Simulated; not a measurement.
# MgTe: second-harmonic generation and kin

How strongly does MgTe double the frequency of light?

Main program and level: unnamed code; DFT, PBE, plane-wave PAW, default files, scalar-relativistic, independent-particle optical response without local fields.

## Step 1: Set-up

Symmetry: F-43m, No. 216, cubic system. Conventional cell: a = 6.464 Å, b = 6.464 Å, c = 6.464 Å, α = 90.00°, β = 90.00°, γ = 90.00°. Te has 4 Mg at 2.80 Å nearest. Nearest to Mg lie 4 Te at 2.80 Å. Farther neighbours and most contacts between anions are not listed.

## Step 2: Ground state and bands

The self-consistent density comes first; it also tells whether there is a gap, which decides the occupations and the need for a Drude term.

This step: DFT, PBE, plane-wave PAW, default files, scalar-relativistic, ground state.

input.yaml

```yaml
crystal:
  lattice:
    - [0.0, 3.2319988239, 3.2319988239]
    - [3.2319988239, 0.0, 3.2319988239]
    - [3.2319988239, 3.2319988239, 0.0]
  atoms:
    - { symbol: Te, position: [0.25, 0.25, 0.25] }
    - { symbol: Mg, position: [0.0, 0.0, 0.0] }
kpoints:
  mp_grid: { grid: [6, 6, 6] }
  band_path:
    path:
      - [[0.0, 0.0, 0.0], [0.5, 0.0, 0.5], [0.5, 0.25, 0.75], [0.375, 0.375, 0.75], [0.0, 0.0, 0.0], [0.5, 0.5, 0.5], [0.625, 0.25, 0.625], [0.5, 0.25, 0.75], [0.5, 0.5, 0.5], [0.375, 0.375, 0.75]]
      - [[0.625, 0.25, 0.625], [0.5, 0.0, 0.5]]
    npoints: 6
scf:
  occupations: { method: fermi_dirac, width: 0.05 }
  n_extra_bands: 6
hamiltonian:
  xc: pbe
  pseudopotentials: { kind: paw }
output:
  forces: true
  stress: true
  populations: true
  write_bands: true
  write_density: true
  write_potential: true
  elf: true
  volumetric_format: npy
```

The run is started by

```sh
> dft run input.yaml --threads 4 --pin off --max-ram 8192MiB --backend cpu --events-out ev --progress --plain --runs-dir out
```

Numbers of over 12 decimals in the logs are rounded to 6 here.

What it wrote:

```text
[...]
Crystal: 2 atoms, lattice volume = 67.522 Å³
Basis set: ecut = 420 eV, 1363 PW (Γ), exchange–correlation on 64×64×64 points (8 copies of the dense FFT grid, shifted against one another)
Bands: 19, of which v1, the nominal top of the filled ones, is band 13 counted from 1 (12 counted from 0)
[...]
Space group: F-43m (ITA 216), of the structure as read, at distance tolerance 4.1e-5 Å
k-points: 16 of 216 (time reversal used)
[...]
preconditioner: auto → none  [insulator: Δε(μ)=2.409 eV  Ē_g=10.321 eV  σ=0.050 eV  W_gap=1.00  n_scr=14 (ndim 8)  ℏωp=12.8 eV  f_vac=0.114  D(μ)=0.00/eV (n_scr^D=0)  ε∞_Penn≈2.5]
[...]
SCF 1 converged in 6 iterations: F = -8905.518843 eV  dr2 = 5.33e-10
[...]
SCF converged after 6 iterations
Free energy (F): -8905.518843 eV
[...]
Fermi energy:    5.551359 eV
[...]
```

Run time: 1.4 s. Hardware: 4 threads of Arm Neoverse V2, shared host; peak memory 0.34 GiB.

Read-outs, printed or worked out from the files:

| Item | Value |
| --- | --- |
| free energy | -8905.5188 eV |
| Fermi energy | 5.551 eV |
| gap by band count | 2.420 eV |
| electrons | 26 |
| symmetry operations | 24 |
| pressure | 0.7437 GPa |
| gap on the k-mesh | 2.420 eV |
| volume | 67.52 Å³ |
| gap on the path | 2.420 eV |
| least direct gap on the path | 2.420 eV |

There is a gap, 2.42 eV on the path. The cell is left with a pressure of 0.7 GPa, as it stands unrelaxed at this level.

## Step 3: Spectrum

The spectrum is a sum over vertical transitions between filled and empty bands at the fixed density, so many empty bands are needed.

This step: DFT, PBE, plane-wave PAW, default files, scalar-relativistic, independent-particle optical response without local fields.

input.yaml, the sections that differ from step 2:

```yaml
kpoints:
  mp_grid: { grid: [6, 6, 6] }
scf:
  occupations: { method: fixed }
output:
  optics:
    e_range: [0, 22]
    de: 0.05
    sigma: 0.1
    nscf_kmesh: { grid: [10, 10, 10] }
    bands: { spectra_wanted_up_to: 22 }
# crystal, hamiltonian: as in step 2
```

What it wrote:

```text
[...]
Crystal: 2 atoms, lattice volume = 67.522 Å³
Basis set: ecut = 420 eV, 1363 PW (Γ)
Bands: 17, of which v1, the nominal top of the filled ones, is band 13 counted from 1 (12 counted from 0)
Symmetry: 24 space group operations
[...]
k-points: 16 of 216 (time reversal used)
[...]
SCF iter   1: F=—  HF=-8905.520439 eV  |F-HF|=—  |Δ(HF+E_count)|=         —  Δρ=8.30e-4  dr2=8.48e-4  ethr=1.77e-3  ⟨swp⟩=5.0  Hψ=1232  notcnv=0  defer=28
[...]
SCF iter   7: F=-8905.518861 eV  HF=-8905.518861 eV  |F-HF|=3.64e-12  |Δ(HF+E_count)|=   1.65e-9  Δρ=1.49e-7  dr2=9.10e-12  ethr=1.00e-12  ⟨swp⟩=5.4  Hψ=1343  notcnv=0
SCF 1 converged in 7 iterations: F = -8905.518861 eV  dr2 = 9.10e-12
[...]
NSCF: frozen V_eff on 47 k-points
[...]
output.optics: what the bands over the 48 summed would add to eps1, eps2 and the energy-loss function is held between a lower and an upper bound (5 Lanczos steps). eps1, eps2 and their loss function (loss_summed_bands) are given on every row as the summed bands alone make them. Along an axis, on a row where the two bounds hold the loss function to about 1 % of the greater of itself and 0.5 % of |1/eps|, its cell (loss_completed) is given, with the completed eps1 and eps2 that it is formed of (a cell that is left empty reads nan in the table and null in the record). The two bounds hold it so along every axis on all 441 rows up to 22.000 eV. [rest of the remark cut]
SCF converged after 7 iterations
Free energy (F): -8905.518861 eV
[...]
Internal energy: -8905.518861 eV  (E = F + TS)
E sigma→0 (E₀):  -8905.518861 eV
Fermi energy:    4.300827 eV
[...]
--- Band table (eV; the first three rows and the last of 16) ---
  k-point 0: bands = [... 9 lower, -5.8806, 4.3008, 4.3008, 4.3008, 6.7210, 9.7730, 9.7730, 9.7730]
  k-point 1: bands = [... 9 lower, -5.7515, 3.1209, 4.1832, 4.1832, 7.6006, 9.8112, 10.0296, 10.0296]
  k-point 2: bands = [... 9 lower, -5.4607, 1.6823, 3.9772, 3.9772, 7.6665, 10.0084, 10.0084, 11.1815]
  k-point 15: bands = [... 9 lower, -5.0892, 1.4988, 2.6355, 2.9244, 8.2230, 9.0366, 11.4066, 11.8056]
```

Elapsed: 11 s, on 4 threads; peak memory 0.76 GiB; 42 s of CPU time.

The column dr2 measures how far the density is from self-consistency, as an energy; F and HF (Harris–Foulkes) agree once it is small.

Read-outs, printed or worked out from the files:

| Quantity | Value |
| --- | --- |
| electronic dielectric constant ε∞, mean over x, y and z (by symmetry where fewer were run) | 6.053 |
| absorption onset, first axis (α over 10⁴ cm⁻¹, or the direct gap if that lies higher) | 2.451 eV |
| main peak of Im epsilon, first axis | 4.625 eV |
| centre of weight of the strongest loss peak in the window | 13.83 eV |
| photocurrent from vertical transitions in a film 500 nm thick on a perfect mirror (two passes), AM1.5G, no front reflection, all carriers collected | 6.630 mA/cm² |
| least direct gap on the mesh | 2.420 eV |
| bands summed | 48 |
| spectra valid up to | 31.04 eV |
| program's estimate of the k-sum error in Im epsilon | 0.09 % |
| electrons in the f-sum | 15.98 |

The Im ε, any direction has structure finer than the step of the table below, so its rows give means over 1 eV, whole bins alone (the curve runs from 0 to 22 eV). Peaks (eV: height): 4.6: 21.7, 6.0: 10.0.

Im ε, any direction against photon energy; means over each step:

photon energy (eV), Im ε, any direction and a bar:
```
        1        0.0 
        2        0.0 
        3        1.1 ###
        4        8.4 ####################
        5       12.4 ##############################
        6        8.7 #####################
        7        4.3 ##########
        8        2.5 ######
        9        1.4 ###
       10        0.9 ##
       11        0.5 #
       12        0.4 #
       13        0.4 #
       14        0.4 #
       15        0.3 #
       16        0.2 #
       17        0.2 
       18        0.2 
       19        0.1 
       20        0.1 
       21        0.1
```

## Step 4: Second-order susceptibility

Perturbation theory gives the static χ(2) as a third derivative of the energy, with local fields and without empty bands; it vanishes with a centre of inversion.

This step: DFT, PBE, plane-wave PAW, default files, scalar-relativistic, static second-order response by perturbation theory.

input.yaml, the sections that differ from step 3:

```yaml
dielectric:
  raman: true
# crystal, kpoints, scf, hamiltonian: as in step 3
# output: removed
```

What it wrote:

```text
[...]
Crystal: 2 atoms, lattice volume = 67.522 Å³
Basis set: ecut = 420 eV, 1363 PW (Γ), exchange–correlation on 64×64×64 points (8 copies of the dense FFT grid, shifted against one another)
Bands: 17, of which v1, the nominal top of the filled ones, is band 13 counted from 1 (12 counted from 0)
[...]
k-points: 46 of 216 (irreducible under 4 space group operations, time reversal used)
[...]
SCF 1 converged in 7 iterations: F = -8905.518843 eV  dr2 = 1.55e-11
[...]
DFPT response loops at Γ: preconditioner auto → none (the input reference at scf.mixing.eps_inf says where Resta's filter doesn't serve); β = 0.50; Broyden in place of MSR1
[...]
Bands: 14, of which v1, the nominal top of the filled ones, is band 13 counted from 1 (12 counted from 0)
k-points: 60
[...]
SCF 1 converged in 5 iterations: F = -8905.518481 eV  dr2 = 1.52e-11
[...]
SCF converged after 7 iterations
Free energy (F): -8905.518843 eV
[...]
Fermi energy:    4.300809 eV
[...]
ε∞ (high-frequency dielectric tensor):
[...]
solved inside a basis spanned on kpoints, on 8×8×8 k-points transformed towards the longest dipole: ε∞ is read to err by 1.4e-2, Z* by 1.7e-2 e (field_mesh: kpoints solves on kpoints); Z* is corrected for what the basis lacks
[...]
```

Run time: 68 s. Hardware: 4 threads; peak memory 0.87 GiB.

Numbers from this step:

- largest chi(2) component at low energy: 33.33 pm/V

Static second-order susceptibility; symmetry ties some of these components together. Chi2, by row:

```csv
component,χ(2) (pm/V),d (pm/V)
xyz,33.33,16.66
```

## Step 5: Outcome

* gap on the path: 2.42 eV
* least direct gap on the path: 2.42 eV
* electronic dielectric constant ε∞, mean over x, y and z (by symmetry where fewer were run) (independent particles): 6.05
* absorption onset, first axis (α over 10⁴ cm⁻¹, or the direct gap if that lies higher): 2.45 eV
* main peak of Im epsilon, first axis: 4.62 eV
* centre of weight of the strongest loss peak in the window, first axis: 13.8 eV
* photocurrent from vertical transitions in a film 500 nm thick on a perfect mirror (two passes), AM1.5G, no front reflection, all carriers collected: 6.63 mA/cm²
* largest chi(2) component at low energy (second-order susceptibility): 33.3 pm/V

What this shows: The largest component at low energy is 33.3 pm/V. In the base spectrum excitons and phonon-assisted transitions are missing, and so are local fields; PBE gaps are as a rule too small, which pulls the onset down and ε∞ up. In the base run ε includes the program's bounded estimate of what the bands above those summed add. Spin-orbit coupling is left out although heavy atoms are present.

[Logs are printed without paths, hosts, clocks, repeated set-up lines and the standing remarks that a program may print on its own settings, such as how far it seeks lower states.]

[Hosts, paths, dates, database ids (printed as entryN), source tags and the programs' standing remarks are cut or masked in the printed files.]
